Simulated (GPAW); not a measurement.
Computed O K edges (GPAW, PBE, full core hole (charged cell), supercells with 5.1 to 7.2 Å between holes, Gaussian full width 0.9 eV up to 4 eV, rising linearly to 3.5 eV at 25 eV, without spin-orbit coupling) of these absorbers are given in random order:
A. HfO2 (P2_1/c): 1 Hf at 2.03 Å, 1 Hf at 2.07 Å and 1 Hf at 2.12 Å (distorted trigonal planar, site symmetry 1)
B. HfO2 (Fm-3m): 4 Hf at 2.21 Å (tetrahedral, site symmetry -43m)

Energy from 531.0 eV of photon energy (total-energy differences plus the lowest empty eigenvalue of the charged cell, less 8.9 eV, the free-atom term for the hole's spin); mean of 1 over the first 20 eV. Such values are good to a few eV.

```csv
E (eV),spectrum 1,spectrum 2
-2.0,0.00,0.00
-1.4,0.00,0.00
-0.8,0.00,0.00
-0.2,0.23,0.16
0.4,1.38,0.80
1.0,1.11,1.18
1.6,0.27,1.41
2.2,0.27,1.16
2.8,0.90,0.93
3.4,2.24,1.00
4.0,3.72,1.46
4.6,2.48,2.15
5.2,1.17,2.23
5.8,0.86,1.71
6.4,0.74,1.16
7.0,0.69,0.82
7.6,0.70,0.78
8.2,0.94,0.88
8.8,1.23,1.04
9.4,1.11,1.08
10.0,0.73,1.01
10.6,0.49,1.00
11.2,0.54,1.03
11.8,0.80,0.96
12.4,1.06,0.83
13.0,1.15,0.74
13.6,1.05,0.73
14.2,0.87,0.75
14.8,0.73,0.76
15.4,0.70,0.75
16.0,0.75,0.73
16.6,0.81,0.72
17.2,0.82,0.70
17.8,0.78,0.69
18.4,0.71,0.67
19.0,0.66,0.65
19.6,0.66,0.62
20.2,0.71,0.59
20.8,0.79,0.58
21.4,0.89,0.58
22.0,0.96,0.58
22.6,0.99,0.59
23.2,0.95,0.60
23.8,0.85,0.60
24.4,0.71,0.61
25.0,0.56,0.63
25.6,0.45,0.65
26.2,0.38,0.67
26.8,0.34,0.70
27.4,0.34,0.73
28.0,0.35,0.77
28.6,0.38,0.81
29.2,0.41,0.84
29.8,0.44,0.87
30.4,0.47,0.90
31.0,0.51,0.91
31.6,0.58,0.91
```

Which spectrum belongs to which crystal?

Spectrum 1 is B (rising edge 531.2 eV, maxima 0.5 eV (1.60) and 3.9 eV (3.76) above its zero). Spectrum 2 is A (rising edge 531.3 eV, maxima 1.6 eV (1.41) and 4.9 eV (2.30) above its zero). After the best relative shift (up to 4 eV allowed) the shapes differ by 34 % r.m.s. (of the curve's own r.m.s. level). Between 0 and 20 eV on the axis shown, they part most near 4.0 eV, where HfO2 (Fm-3m) is higher by 2.3. The rising edges coincide within 0.3 eV.

 Lifetime broadening is put in by hand, and intensities beyond about 20 eV depend on it. Meshes are coarse enough for small ripples in HfO2 (P2_1/c) and HfO2 (Fm-3m). Some cells keep the holes under 6.5 Å apart, so shapes are probably not fully converged. HfO2 (P2_1/c) has several inequivalent sites of the absorber; only the listed one is shown, while a measurement adds them all. The structures are entries of the Crystallography Open Database, used as given.

Measured cost of this study's runs, whether or not they are used above (GPAW, PBE, HfO2, cutoff 500 eV), on shared hosts:

| run | atoms | k-mesh | spectrum's k-mesh | empty bands | core hole | hardware | wall time |
| --- | --- | --- | --- | --- | --- | --- | --- |
| SCF | 3 | 8×8×8 | – | – | – | 4 MPI ranks of Arm Neoverse V1 | 5.7 s |
| SCF | 24 | 3×3×3 | – | – | – | 4 MPI ranks of Arm Neoverse V1 | 2.1 min |
| core-level spectrum | 24 | 3×3×3 | 4×4×4 | 202 | FCH | 4 MPI ranks of Arm Neoverse V1 | 9.4 min |
| SCF | 12 | 4×4×4 | – | – | – | 4 MPI ranks of Arm Neoverse V1 | 44 s |
| SCF | 12 | 4×4×4 | – | – | – | 4 MPI ranks of Intel Xeon 6975P-C (Granite Rapids) | 38 s |
| SCF | 12 | 3×3×3 | – | – | – | 4 MPI ranks of Intel Xeon 6975P-C (Granite Rapids) | 19 s |
| core-level spectrum | 12 | 3×3×3 | 4×4×4 | 105 | FCH | 4 MPI ranks of Intel Xeon 6975P-C (Granite Rapids) | 56 s |

[Logs are printed without paths, hosts, clocks, repeated set-up lines and the standing remarks that a program may print on its own settings, such as how far it seeks lower states.]

[Hosts, paths, dates, database ids (printed as entryN), source tags and the programs' standing remarks are cut or masked in the printed files.]
